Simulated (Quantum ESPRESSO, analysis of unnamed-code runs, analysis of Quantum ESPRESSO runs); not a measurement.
# U centre (hydride ion on a halide site) in KBr: local vibrational mode against experiment (Quantum ESPRESSO)

Subject: U centre (hydride ion on a halide site) in KBr. Wanted: its local vibrational mode, in one set-up (PBE, GBRV 1.5 PBE, 32-site cell, PBE lattice, k: the zone centre alone, charge +1). The model is a cell of 32 host atoms with 1 Br taken out and 1 H put in. The frequencies come from force constants among the defect atom and its neighbours, with the masses of the isotopes named.

Measured beforehand: Threefold local mode of H-: 444 cm⁻¹, by infrared absorption (4.2-77 K) (quoted in “Electronic Absorption and Internal and External Vibrational Data of Atomic and Molecular Ions Doped in Alkali Halide Crystals (NSRDS-NBS 52)”, 1974, S. C. Jain, A. V. R. Warrier, S. K. Agarwal, quoting earlier work (1969)). Threefold local mode of D-: 318 cm⁻¹, by infrared absorption (4.2-77 K) (quoted in “Electronic Absorption and Internal and External Vibrational Data of Atomic and Molecular Ions Doped in Alkali Halide Crystals (NSRDS-NBS 52)”, 1974, S. C. Jain, A. V. R. Warrier, S. K. Agarwal, quoting earlier work (1969)). The runs below try to reproduce this.

Program: Quantum ESPRESSO 7.5. Level of theory: Quantum ESPRESSO plane-wave DFT, PBE, GBRV 1.5 PBE potentials; relaxation of all atoms of a defect supercell. Results are calculated unless marked as measured.

## Step 1: The structure

The cell holds 32 atoms: 16 K, 15 Br and 1 H. Cell: a = 11.556 Å, b = 11.556 Å, c = 11.556 Å, α = 109.5°, β = 109.5°, γ = 109.5°. It derives from KBr (space group Fm-3m). Nearest the centre at fractional (0.500, 0.500, 0.500): H27 at 0.00 Å, K7 at 3.34 Å, K15 at 3.34 Å, K10 at 3.34 Å, K6 at 3.34 Å, K12 at 3.34 Å, K16 at 3.34 Å, Br30 at 4.72 Å. The cell carries charge +1.

The host's primitive cell comes from a first run (Quantum ESPRESSO plane-wave DFT, PBE, GBRV 1.5 PBE potentials; relaxation of cell and atoms of a defect-free cell): vectors of 4.718, 4.718 and 4.718 Å. That is 37.12 Å³ an atom, 3.3 % over the diffraction cell's volume. The supercell is built on it.

## Step 2: Relaxation, charge +1

Every later number rests on the structure around the defect, so the atoms are relaxed at the host's lattice first.

pw.in reads:

```
&CONTROL
  calculation = 'relax'
  prefix = 'pwscf'
  outdir = './tmp'
  pseudo_dir = './pseudo'
  tprnfor = .true.
  disk_io = 'low'
  nstep = 70
  forc_conv_thr = 0.00039
  etot_conv_thr = 0.0001
/
&SYSTEM
  ibrav = 0
  nat = 32
  ntyp = 3
  ecutwfc = 45
  ecutrho = 360
  nbnd = 129
  occupations = 'smearing'
  smearing = 'fd'
  degauss = 0.00073499
  nspin = 2
  starting_magnetization(1) = 0.0556
  starting_magnetization(2) = 0.0714
  starting_magnetization(3) = 0.5
  tot_magnetization = 1
  tot_charge = 1
/
&ELECTRONS
  conv_thr = 3d-08
  electron_maxstep = 100
  mixing_beta = 0.3
/
&IONS
  ion_dynamics = 'bfgs'
/
ATOMIC_SPECIES
K     39.0983 k_pbe_v1.4.uspp.F.UPF
Br    79.9040 br_pbe_v1.4.uspp.F.UPF
H      1.0080 h_pbe_v1.4.uspp.F.UPF
CELL_PARAMETERS angstrom
  -6.6717878680    6.6717878680    6.6717878680
   6.6717878680   -6.6717878680    6.6717878680
   6.6717878680    6.6717878680   -6.6717878680
ATOMIC_POSITIONS crystal
K      0.0000000000    0.0000000000    0.0000000000
K      0.0000000000    0.2500000000    0.7500000000
K      0.0000000000    0.5000000000    0.5000000000
K      0.0000000000    0.7500000000    0.2500000000
K      0.2500000000    0.0000000000    0.7500000000
K      0.2500000000    0.2500000000    0.5000000000
K      0.2500000000    0.5000000000    0.2500000000
K      0.2500000000    0.7500000000    0.0000000000
K      0.5000000000    0.0000000000    0.5000000000
K      0.5000000000    0.2500000000    0.2500000000
K      0.5000000000    0.5000000000    0.0000000000
K      0.5000000000    0.7500000000    0.7500000000
K      0.7500000000    0.0000000000    0.2500000000
K      0.7500000000    0.2500000000    0.0000000000
K      0.7500000000    0.5000000000    0.7500000000
K      0.7500000000    0.7500000000    0.5000000000
Br     0.0000000000    0.0000000000    0.5000000000
Br     0.0000000000    0.2500000000    0.2500000000
Br     0.0000000000    0.5000000000    0.0000000000
Br     0.0000000000    0.7500000000    0.7500000000
Br     0.2500000000    0.0000000000    0.2500000000
Br     0.2500000000    0.2500000000    0.0000000000
Br     0.2500000000    0.5000000000    0.7500000000
Br     0.2500000000    0.7500000000    0.5000000000
Br     0.5000000000    0.0000000000    0.0000000000
Br     0.5000000000    0.2500000000    0.7500000000
H      0.5000000000    0.5000000000    0.5000000000
Br     0.5000000000    0.7500000000    0.2500000000
Br     0.7500000000    0.0000000000    0.7500000000
Br     0.7500000000    0.2500000000    0.5000000000
Br     0.7500000000    0.5000000000    0.2500000000
Br     0.7500000000    0.7500000000    0.0000000000
K_POINTS gamma
```

Run with:

```
> OMP_NUM_THREADS=1 mpirun -n 4 pw.x -in pw.in > pw.out
```

Log:

```text
This program is part of the open-source Quantum ESPRESSO suite
     for quantum simulation of materials; please cite
         "P. Giannozzi et al., J. Phys.:Condens. Matter 21 395502 (2009);
         "P. Giannozzi et al., J. Phys.:Condens. Matter 29 465901 (2017);
         "P. Giannozzi et al., J. Chem. Phys. 152 154105 (2020);
          URL
     in publications or presentations arising from this work. More details at

     gamma-point specific algorithms are used
     Message from routine setup:
     using ibrav=0 with symmetry is DISCOURAGED, use correct ibrav instead

     Subspace diagonalization in iterative solution of the eigenvalue problem:
     a serial algorithm will be used

     --------------------
     sticks:   dense  smooth     PW     G-vecs:    dense   smooth      PW
     Min        3214    1610    400               231238    81763   10204
     Max        3217    1611    402               231243    81768   10208
     Sum       12863    6441   1605               924961   327061   40827

     Using Slab Decomposition

     bravais-lattice index     =            0
     lattice parameter (alat)  =      21.8374  a.u.
     unit-cell volume          =    8016.4720 (a.u.)^3
     number of atoms/cell      =           32
     number of atomic types    =            3
     number of electrons       =       249.00 (up: 125.00, down: 124.00)
     number of Kohn-Sham states=          129
     kinetic-energy cutoff     =      45.0000  Ry
     charge density cutoff     =     360.0000  Ry
     scf convergence threshold =      3.0E-08
     mixing beta               =       0.3000
     number of iterations used =            8  plain     mixing
     energy convergence thresh.=      1.0E-04
     force convergence thresh. =      3.9E-04
     Exchange-correlation=  SLA  PW   PBX  PBC
                           (   1   4   3   4   0   0   0)
     nstep                     =           70

     celldm(1)=  21.837440  celldm(2)=   0.000000  celldm(3)=   0.000000
     celldm(4)=   0.000000  celldm(5)=   0.000000  celldm(6)=   0.000000

     crystal axes: (cart. coord. in units of alat)
               a(1) = (  -0.577350   0.577350   0.577350 )
               a(2) = (   0.577350  -0.577350   0.577350 )
               a(3) = (   0.577350   0.577350  -0.577350 )

     reciprocal axes: (cart. coord. in units 2 pi/alat)
               b(1) = ( -0.000000  0.866025  0.866025 )
               b(2) = (  0.866025 -0.000000  0.866025 )
               b(3) = (  0.866025  0.866025  0.000000 )

     PseudoPot. # 1 for K  read from file:
     k_pbe_v1.4.uspp.F.UPF
     Pseudo is Ultrasoft + core correction, Zval =  9.0
     Generated by new atomic code, or converted to UPF format
     Using radial grid of  841 points,  6 beta functions with:
                l(1) =   0
                l(2) =   0
                l(3) =   1
                l(4) =   1
                l(5) =   2
                l(6) =   2
     Q(r) pseudized with  6 coefficients,  rinner =    1.500   1.500   1.500
                                                       1.500   1.500

     PseudoPot. # 2 for Br read from file:
     br_pbe_v1.4.uspp.F.UPF
     Pseudo is Ultrasoft + core correction, Zval =  7.0
     Generated by new atomic code, or converted to UPF format
     Using radial grid of  879 points,  6 beta functions with:
                l(1) =   0
                l(2) =   0
                l(3) =   1
                l(4) =   1
                l(5) =   2
                l(6) =   2
     Q(r) pseudized with  8 coefficients,  rinner =    1.100   1.100   1.100
                                                       1.100   1.100

     PseudoPot. # 3 for H  read from file:
     h_pbe_v1.4.uspp.F.UPF
     Pseudo is Ultrasoft, Zval =  1.0
     Generated by new atomic code, or converted to UPF format
     Using radial grid of  615 points,  2 beta functions with:
                l(1) =   0
                l(2) =   0
     Q(r) pseudized with  8 coefficients,  rinner =    0.700

     atomic species   valence    mass     pseudopotential
     K                 9.00    39.09830     K ( 1.00)
     Br                7.00    79.90400     Br( 1.00)
     H                 1.00     1.00800     H ( 1.00)

     Starting magnetic structure
     atomic species   magnetization
     K               0.056
     Br              0.071
     H               0.500

     48 Sym. Ops., with inversion, found (36 have fractional translation)

   Cartesian axes

     site n.     atom                  positions (alat units)
         1        K      tau(   1) = (   0.0000000   0.0000000   0.0000000  )
         2        K      tau(   2) = (   0.5773503   0.2886751  -0.2886751  )
         3        K      tau(   3) = (   0.5773503   0.0000000   0.0000000  )
         4        K      tau(   4) = (   0.5773503  -0.2886751   0.2886751  )
         5        K      tau(   5) = (   0.2886751   0.5773503  -0.2886751  )
         6        K      tau(   6) = (   0.2886751   0.2886751   0.0000000  )
         7        K      tau(   7) = (   0.2886751   0.0000000   0.2886751  )
         8        K      tau(   8) = (   0.2886751  -0.2886751   0.5773503  )
         9        K      tau(   9) = (   0.0000000   0.5773503   0.0000000  )
        10        K      tau(  10) = (   0.0000000   0.2886751   0.2886751  )
        11        K      tau(  11) = (   0.0000000   0.0000000   0.5773503  )
        12        K      tau(  12) = (   0.5773503   0.2886751   0.2886751  )
        13        K      tau(  13) = (  -0.2886751   0.5773503   0.2886751  )
        14        K      tau(  14) = (  -0.2886751   0.2886751   0.5773503  )
        15        K      tau(  15) = (   0.2886751   0.5773503   0.2886751  )
        16        K      tau(  16) = (   0.2886751   0.2886751   0.5773503  )
        17        Br     tau(  17) = (   0.2886751   0.2886751  -0.2886751  )
        18        Br     tau(  18) = (   0.2886751   0.0000000   0.0000000  )
        19        Br     tau(  19) = (   0.2886751  -0.2886751   0.2886751  )
        20        Br     tau(  20) = (   0.8660254   0.0000000   0.0000000  )
        21        Br     tau(  21) = (   0.0000000   0.2886751   0.0000000  )
        22        Br     tau(  22) = (   0.0000000   0.0000000   0.2886751  )
        23        Br     tau(  23) = (   0.5773503   0.2886751   0.0000000  )
        24        Br     tau(  24) = (   0.5773503   0.0000000   0.2886751  )
        25        Br     tau(  25) = (  -0.2886751   0.2886751   0.2886751  )
        26        Br     tau(  26) = (   0.2886751   0.5773503   0.0000000  )
        27        H      tau(  27) = (   0.2886751   0.2886751   0.2886751  )
[...]
atom   8 (R=0.113)  charge=  7.8408  magn=  0.0001
     atom   9 (R=0.113)  charge=  7.8488  magn= -0.0000
     atom  10 (R=0.113)  charge=  7.8583  magn=  0.0007
     atom  11 (R=0.113)  charge=  7.8488  magn= -0.0000
     atom  12 (R=0.113)  charge=  7.8583  magn=  0.0007
     atom  13 (R=0.113)  charge=  7.8408  magn=  0.0001
     atom  14 (R=0.113)  charge=  7.8408  magn=  0.0001
     atom  15 (R=0.113)  charge=  7.8583  magn=  0.0007
     atom  16 (R=0.113)  charge=  7.8583  magn=  0.0007
[...]
atom  25 (R=0.113)  charge=  6.2326  magn= -0.0000
     atom  26 (R=0.113)  charge=  6.2146  magn=  0.0015
     atom  27 (R=0.119)  charge=  0.9213  magn=  0.9044
     atom  28 (R=0.113)  charge=  6.2146  magn=  0.0015
     atom  29 (R=0.113)  charge=  6.2146  magn=  0.0015
     atom  30 (R=0.113)  charge=  6.2146  magn=  0.0015
     atom  31 (R=0.113)  charge=  6.2146  magn=  0.0015
     atom  32 (R=0.113)  charge=  6.2146  magn=  0.0015

     End of self-consistent calculation

 ------ SPIN UP ------------

          k = 0.0000 0.0000 0.0000 ( 20414 PWs)   bands (ev):

   -27.2065 -27.2057 -27.2057 -27.2057 -27.2054 -27.2054 -27.0964 -27.0949
   -27.0949 -27.0949 -27.0942 -27.0942 -26.9157 -26.9156 -26.9156 -26.9156
   -11.7358 -11.7358 -11.6399 -11.5507 -11.5507 -11.5507 -11.5379 -11.5379
   -11.5379 -11.5279 -11.5279 -11.5279 -11.4072 -11.3383 -11.3383 -10.7776
   -10.7776 -10.7776 -10.6904 -10.6904 -10.6904 -10.6885 -10.6885 -10.6720
   -10.6720 -10.6720 -10.6550 -10.6550 -10.6550 -10.6398 -10.6391 -10.6391
   -10.6391 -10.5991 -10.5991 -10.5991 -10.5808 -10.5808 -10.5808 -10.5768
   -10.5408 -10.5408 -10.5408 -10.5405 -10.5405 -10.5405 -10.4308 -10.4308
   -10.4299 -10.4299 -10.4299 -10.4255 -10.4255 -10.4255 -10.4237 -10.4128
   -10.4128 -10.2968 -10.2968 -10.2968 -10.2855 -10.2855 -10.2855  -2.4040
    -0.1057  -0.1057  -0.1057  -0.0497  -0.0497  -0.0497  -0.0493  -0.0493
    -0.0458  -0.0146  -0.0146  -0.0146   0.0980   0.0980   0.0980   0.3423
     0.3423   0.3423   0.4045   0.4151   0.4151   0.4151   0.4384   0.4384
     0.4384   0.4590   0.4590   0.4590   0.4639   0.4639   0.4639   0.4962
     0.4962   0.5055   0.5240   0.5240   0.5366   0.5366   0.5366   0.5604
     0.5604   0.5604   0.7721   0.7721   0.7721   5.1479   6.4541   6.4541
     6.4541

 ------ SPIN DOWN ----------

          k = 0.0000 0.0000 0.0000 ( 20414 PWs)   bands (ev):

[...]
-10.4295 -10.4295 -10.4295 -10.4255 -10.4255 -10.4255 -10.4237 -10.4126
   -10.4126 -10.2966 -10.2966 -10.2966 -10.2853 -10.2853 -10.2853  -0.1054
    -0.1054  -0.1054  -0.0914  -0.0495  -0.0495  -0.0495  -0.0488  -0.0488
    -0.0144  -0.0144  -0.0144   0.0981   0.0981   0.0981   0.3422   0.3422
     0.3422   0.4045   0.4155   0.4155   0.4155   0.4390   0.4390   0.4390
     0.4594   0.4594   0.4594   0.4646   0.4646   0.4646   0.4968   0.4968
     0.5061   0.5253   0.5253   0.5375   0.5375   0.5375   0.5610   0.5610
     0.5610   0.7730   0.7730   0.7730   3.5696   5.4240   6.6986   6.6986
     6.6986

     the spin up/dw Fermi energies are     2.5355    2.5355 ev

!    total energy              =   -1619.74941170 Ry
     estimated scf accuracy    <          1.2E-11 Ry
     smearing contrib. (-TS)   =       0.00000000 Ry
     internal energy E=F+TS    =   -1619.74941170 Ry

     The total energy is F=E-TS. E is the sum of the following terms:
     one-electron contribution =    -518.42523025 Ry
     hartree contribution      =     328.23053502 Ry
     xc contribution           =    -538.34043348 Ry
     ewald contribution        =    -891.21428299 Ry

     total magnetization       =     1.00 Bohr mag/cell
     absolute magnetization    =     1.02 Bohr mag/cell

     convergence has been achieved in  12 iterations

     Forces acting on atoms (cartesian axes, Ry/au):

     atom    1 type  1   force =     0.00000000   -0.00000000   -0.00000000
     atom    2 type  1   force =    -0.00000000    0.00000000   -0.00000000
     atom    3 type  1   force =     0.00000000    0.00000000   -0.00000000
     atom    4 type  1   force =    -0.00000000   -0.00000000    0.00000000
     atom    5 type  1   force =    -0.00000000    0.00000000   -0.00000000
     atom    6 type  1   force =    -0.00000000    0.00000000   -0.00019009
     atom    7 type  1   force =    -0.00000000   -0.00019009    0.00000000
     atom    8 type  1   force =     0.00000000   -0.00000000    0.00000000
     atom    9 type  1   force =     0.00000000   -0.00000000   -0.00000000
     atom   10 type  1   force =    -0.00019009    0.00000000    0.00000000
     atom   11 type  1   force =     0.00000000    0.00000000    0.00000000
     atom   12 type  1   force =     0.00019009    0.00000000    0.00000000
     atom   13 type  1   force =    -0.00000000   -0.00000000    0.00000000
     atom   14 type  1   force =    -0.00000000    0.00000000   -0.00000000
     atom   15 type  1   force =    -0.00000000    0.00019009    0.00000000
     atom   16 type  1   force =    -0.00000000   -0.00000000    0.00019009
[...]
atom   25 type  2   force =     0.00000000   -0.00000000    0.00000000
     atom   26 type  2   force =    -0.00000000    0.00001101   -0.00001101
     atom   27 type  3   force =     0.00000000    0.00000000    0.00000000
     atom   28 type  2   force =    -0.00000000   -0.00001101    0.00001101
     atom   29 type  2   force =     0.00001101   -0.00000000    0.00001101
     atom   30 type  2   force =    -0.00001101    0.00001101   -0.00000000
     atom   31 type  2   force =    -0.00001101   -0.00000000    0.00001101
     atom   32 type  2   force =     0.00001101    0.00001101   -0.00000000

     Total force =     0.000469     Total SCF correction =     0.000031
     Energy error            =      3.1E-05 Ry
     Gradient error          =      1.9E-04 Ry/Bohr

     bfgs converged in  14 scf cycles and  13 bfgs steps
     (criteria: energy <  1.0E-04 Ry, force <  3.9E-04 Ry/Bohr)

     End of BFGS Geometry Optimization

     Final energy             =   -1619.7494116973 Ry

     File ./tmp/pwscf.bfgs deleted, as requested
Begin final coordinates

ATOMIC_POSITIONS (crystal)
K               -0.0000000000       -0.0000000000       -0.0000000000
K               -0.0000000000        0.2500000000        0.7500000000
K               -0.0000000000        0.5000000000        0.5000000000
K                0.0000000000        0.7500000000        0.2500000000
K                0.2500000000       -0.0000000000        0.7500000000
K                0.2356967769        0.2356967769        0.5000000000
K                0.2356967769        0.5000000000        0.2356967769
K                0.2500000000        0.7500000000        0.0000000000
K                0.5000000000       -0.0000000000        0.5000000000
K                0.5000000000        0.2356967769        0.2356967769
K                0.5000000000        0.5000000000       -0.0000000000
K                0.5000000000        0.7643032231        0.7643032231
K                0.7500000000        0.0000000000        0.2500000000
K                0.7500000000        0.2500000000       -0.0000000000
K                0.7643032231        0.5000000000        0.7643032231
K                0.7643032231        0.7643032231        0.5000000000
[...]
Br               0.5000000000        0.0000000000       -0.0000000000
Br               0.5000000000        0.2538825169        0.7461174831
H                0.5000000000        0.5000000000        0.5000000000
Br               0.5000000000        0.7461174831        0.2538825169
Br               0.7461174831       -0.0077650338        0.7461174831
Br               0.7461174831        0.2538825169        0.5000000000
Br               0.7461174831        0.5000000000        0.2538825169
Br               0.7461174831        0.7461174831       -0.0077650338
End final coordinates

=------------------------------------------------------------------------------=
   JOB DONE.
=------------------------------------------------------------------------------=
```

Elapsed: 19 min, on 4 MPI ranks of Arm Neoverse V2, shared host; peak memory 2.4 GiB; 74 min of CPU time.

The run converged, but on settings that a careful run would not use, so its numbers are not the defect's.

(Continued in part 2 of 2.)

[Logs are printed without paths, hosts, clocks, repeated set-up lines and the standing remarks that a program may print on its own settings, such as how far it seeks lower states.]

[Hosts, paths, dates, database ids (printed as entryN), source tags and the programs' standing remarks are cut or masked in the printed files.]

[For some hosts the program warned that the k-mesh of the response run may be too coarse for force constants and the static dielectric constant; such warnings are not shown here.]
